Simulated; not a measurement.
# TbTe3: parallel and opposed starts, part 3 of 3

A self-consistent run ends on one state, which hangs on the start. Several orders of TbTe3 are therefore started and their energies compared.

Plane-wave spin-polarised DFT; first run at PBE with U = 6 eV on Tb f; each input names its own settings.

So far, largest site moment (μB): step 2 (start 1: ferro ++) 6.06; step 4 (order 3, typed as antiferro q=(0,0,1/2) +−+−) 6.08.

In doubt: a part-filled 4f shell, where there is one, can sit in one of many states (steps 5, 6), so energies may not be the lowest and differences between runs may mislead.

## Step 5: Order 4, typed as antiferro +−

Level of this step: PBE with U = 6 eV on Tb f; plane-wave spin-polarised DFT, collinear, default PAW files, self-consistent single point.

A self-consistent run from these starting moments shows which magnetic state they lead to.

To compare like with like, the orbital state of the lowest run so far is carried over.

input.yaml reads:

```yaml
crystal:
  lattice:
    - [2.1684922655, -13.1655424532, 0.0]
    - [2.1684922655, 13.1655424532, 0.0]
    - [0.0, 0.0, 4.33865721]
  atoms:
    - { symbol: Tb, position: [0.17121879, 0.82878121, 0.75], spin: 6.0 }
    - { symbol: Tb, position: [0.82878121, 0.17121879, 0.25], spin: -6.0 }
    - { symbol: Te, position: [0.92464597, 0.07535403, 0.75] }
    - { symbol: Te, position: [0.07535403, 0.92464597, 0.25] }
    - { symbol: Te, position: [0.57533247, 0.42466753, 0.75] }
    - { symbol: Te, position: [0.42466753, 0.57533247, 0.25] }
    - { symbol: Te, position: [0.29318281, 0.7068172, 0.75] }
    - { symbol: Te, position: [0.7068172, 0.29318281, 0.25] }
magnetization:
  spin_polarized: true
kpoints:
  mp_grid: { grid: [6, 6, 6] }
hamiltonian:
  xc: pbe
  hubbard:
    occupation_matrices:
      a0_more:
        matrix:
          - [0.9957, -0.0002, 0.0, 0.0001, 0.0, 0.0006, 0.0]
          - [-0.0002, 0.9954, 0.0, -0.0001, 0.0, -0.0001, 0.0]
          - [0.0, 0.0, 0.9952, 0.0, 0.0, 0.0, 0.0001]
          - [0.0001, -0.0001, 0.0, 0.9955, 0.0, 0.0001, 0.0]
          - [0.0, 0.0, 0.0, 0.0, 0.9953, 0.0, 0.0]
          - [0.0006, -0.0001, 0.0, 0.0001, 0.0, 0.9957, 0.0]
          - [0.0, 0.0, 0.0001, 0.0, 0.0, 0.0, 0.9953]
      a0_less:
        matrix:
          - [0.4689, -0.192, -0.0001, 0.1197, -0.0001, 0.4416, 0.0]
          - [-0.192, 0.0859, 0.0, -0.0487, 0.0001, -0.1793, 0.0]
          - [-0.0001, 0.0, 0.0057, 0.0, -0.0001, -0.0001, 0.0004]
          - [0.1197, -0.0487, 0.0, 0.0398, 0.0, 0.1144, 0.0]
          - [-0.0001, 0.0001, -0.0001, 0.0, 0.0053, 0.0, -0.0002]
          - [0.4416, -0.1793, -0.0001, 0.1144, 0.0, 0.4238, 0.0]
          - [0.0, 0.0, 0.0004, 0.0, -0.0002, 0.0, 0.006]
      a1_more:
        matrix:
          - [0.9957, 0.0002, 0.0, 0.0001, 0.0, -0.0006, 0.0]
          - [0.0002, 0.9954, 0.0, 0.0001, 0.0, -0.0001, 0.0]
          - [0.0, 0.0, 0.9952, 0.0, 0.0, 0.0, 0.0001]
          - [0.0001, 0.0001, 0.0, 0.9955, 0.0, -0.0001, 0.0]
          - [0.0, 0.0, 0.0, 0.0, 0.9953, 0.0, 0.0]
          - [-0.0006, -0.0001, 0.0, -0.0001, 0.0, 0.9957, 0.0]
          - [0.0, 0.0, 0.0001, 0.0, 0.0, 0.0, 0.9953]
      a1_less:
        matrix:
          - [0.4689, 0.192, -0.0001, 0.1197, 0.0001, -0.4416, 0.0]
          - [0.192, 0.0859, 0.0, 0.0487, 0.0001, -0.1793, 0.0]
          - [-0.0001, 0.0, 0.0057, 0.0, 0.0001, 0.0001, 0.0004]
          - [0.1197, 0.0487, 0.0, 0.0398, 0.0, -0.1144, 0.0]
          - [0.0001, 0.0001, 0.0001, 0.0, 0.0053, 0.0, 0.0002]
          - [-0.4416, -0.1793, 0.0001, -0.1144, 0.0, 0.4238, 0.0]
          - [0.0, 0.0, 0.0004, 0.0, 0.0002, 0.0, 0.006]
    sites:
      - { site: 0, l: f, u_eff: 6.0, starting_ns: [{ spin: up, occupation_matrix: a0_more }, { spin: down, occupation_matrix: a0_less }] }
      - { site: 1, l: f, u_eff: 6.0, starting_ns: [{ spin: up, occupation_matrix: a1_less }, { spin: down, occupation_matrix: a1_more }] }
scf:
  occupations: { method: fermi_dirac, width: 0.1 }
  lower_state_search: "off"
checkpoint:
  write: ground.run
  compress: false
  write_wavefunctions: false
  write_every: 100000
```

Command:

```sh
$ dft run input.yaml --threads 4 --pin off --max-ram 8192MiB --backend cpu --events-out ev --progress --plain --runs-dir out
```

Numbers of over 12 decimals in the logs are rounded to 6 here.

The log of the run:

```text
[...]
Crystal: 8 atoms, lattice volume = 247.732 Å³
Basis set: ecut = 420 eV, 4859 PW (Γ), FFT grids on a1+a2, a2, a3
Bands: 88, of which v1, the nominal top of the filled ones, is band 67 counted from 1 (66 counted from 0)
Symmetry: 1 space group operations
k-points: 112 of 216 (time reversal used)
[...]
Starting moments: Σ|m| = 12 μB on 2 of 8 sites
[...]
Free energy (F): -61773.697648 eV
[...]
Internal energy: -61773.625242 eV  (E = F + TS)
E sigma→0 (E₀):  -61773.661445 eV
Entropy (-TS):   -0.072406 eV (-9.051 meV/atom)
Fermi energy:    10.345752 eV
[...]
--- Specified on-site occupations, and those of the state reported ---
  electrons in the specified blocks: 16.0070 specified, 16.0097 found
[...]
Occupation matrices written to <dir>
[key lines of the parts left out:]
SCF converged after 16 iterations
Magnetization: 0.0000 μB (67.0000 up, 67.0000 down)
```

The job ended after 2.8 min (4 threads of Arm Neoverse V2, shared host; peak memory 3.8 GiB).

The run ends antiferromagnetic, with moments up to 6.07 μB.

## Step 6: Start 5: ferro ++

An open shell under U can end in several orbital states, so this order is run again from the occupation matrices of the lowest run so far.

Edit input.yaml of step 5 so:

```diff
@@ -7,3 +7,3 @@
     - { symbol: Tb, position: [0.17121879, 0.82878121, 0.75], spin: 6.0 }
-    - { symbol: Tb, position: [0.82878121, 0.17121879, 0.25], spin: -6.0 }
+    - { symbol: Tb, position: [0.82878121, 0.17121879, 0.25], spin: 6.0 }
     - { symbol: Te, position: [0.92464597, 0.07535403, 0.75] }
@@ -60,3 +60,3 @@
       - { site: 0, l: f, u_eff: 6.0, starting_ns: [{ spin: up, occupation_matrix: a0_more }, { spin: down, occupation_matrix: a0_less }] }
-      - { site: 1, l: f, u_eff: 6.0, starting_ns: [{ spin: up, occupation_matrix: a1_less }, { spin: down, occupation_matrix: a1_more }] }
+      - { site: 1, l: f, u_eff: 6.0, starting_ns: [{ spin: up, occupation_matrix: a1_more }, { spin: down, occupation_matrix: a1_less }] }
 scf:
```

The log of the run:

```text
[...]
Crystal: 8 atoms, lattice volume = 247.732 Å³
Basis set: ecut = 420 eV, 4859 PW (Γ), FFT grids on a1+a2, a2, a3
Bands: 88, of which v1, the nominal top of the filled ones, is band 67 counted from 1 (66 counted from 0)
Symmetry: 2 space group operations
k-points: 68 of 216 (time reversal used)
[...]
Starting moments: Σ|m| = 12 μB on 2 of 8 sites
[...]
Free energy (F): -61773.697415 eV
[...]
Internal energy: -61773.625166 eV  (E = F + TS)
E sigma→0 (E₀):  -61773.661290 eV
Entropy (-TS):   -0.072250 eV (-9.031 meV/atom)
Fermi energy:    10.345808 eV
[...]
--- Specified on-site occupations, and those of the state reported ---
  electrons in the specified blocks: 16.0070 specified, 16.0107 found
[...]
Occupation matrices written to <dir>
[key lines of the parts left out:]
SCF converged after 16 iterations
Magnetization: 11.9915 μB (72.9958 up, 61.0042 down)
```

Run time: 1.7 min. Hardware: 4 threads; peak memory 2.5 GiB.

The run ends ferromagnetic, with moments up to 6.06 μB.

It ends on the same state as the earlier run of this order.

## Step 7: Ranking

Lowest of the starts tried; no proof of the ground state. Ranking, by row:

```tsv
typed order	final state	order kept	energy over the lowest (meV an atom)	energy (meV a magnetic atom)	largest moment (μB)	net moment (μB a cell)	atoms
antiferro q=(0,0,1/2) +-+-	antiferromagnetic	yes	0	0	6.083	0	16
antiferro +-	antiferromagnetic	yes	0.775	3.1	6.068	0	8
ferro ++	ferromagnetic	yes	0.804	3.217	6.064	11.99	8
```

## Step 8: Results

```json
{
  "lowest state found": "antiferromagnetic (typed antiferro q=(0,0,1/2) +−+−)",
  "largest site moment in that state": "6.08 μB",
  "net moment a cell in that state": "0 μB",
  "next state": "antiferromagnetic, 3.10 meV a magnetic atom higher"
}
```

**Reading.** Of the runs that finished, the antiferromagnetic state from the start «antiferro q=(0,0,1/2) +−+−» lies lowest, with moments up to 6.08 μB, 3.1 meV a magnetic atom below the next, another antiferromagnetic state. The moments on Tb change by no more than 1 % between the orders, so they keep their size. Not in the ranking, since the run did not finish: «antiferro q=(0,1/2,1/2) +−+−».

Caveats: Only free energies at a smearing of 0.1 eV are compared; with states at the Fermi level the differences shift at zero width. Only 3 distinct collinear end states were compared; further patterns, canted and longer-period orders are not in the ranking. The cell is a computed entry of a database, at its computed volume; whether it is the phase that this substance takes at low temperature was not checked, so the results belong to this structure alone. The program's own search for lower states was off in the run that this rests on. Open f shells have many stationary orbital fillings and no spin–orbit coupling acts here, so the state need not be the lowest and spin-only moments miss the orbital part.

[Logs and program files are shortened in this print: banners, set-up blocks, solver, clock and traceback lines can be left out without a mark of their own.]

[Logs are printed without paths, hosts, clocks, repeated set-up lines and the standing remarks that a program may print on its own settings, such as how far it seeks lower states.]

[Hosts, paths, dates, database ids (printed as entryN), source tags and the programs' standing remarks are cut or masked in the printed files.]

[Where a cell is said to come from a database of computed structures, the database is the Materials Project.]
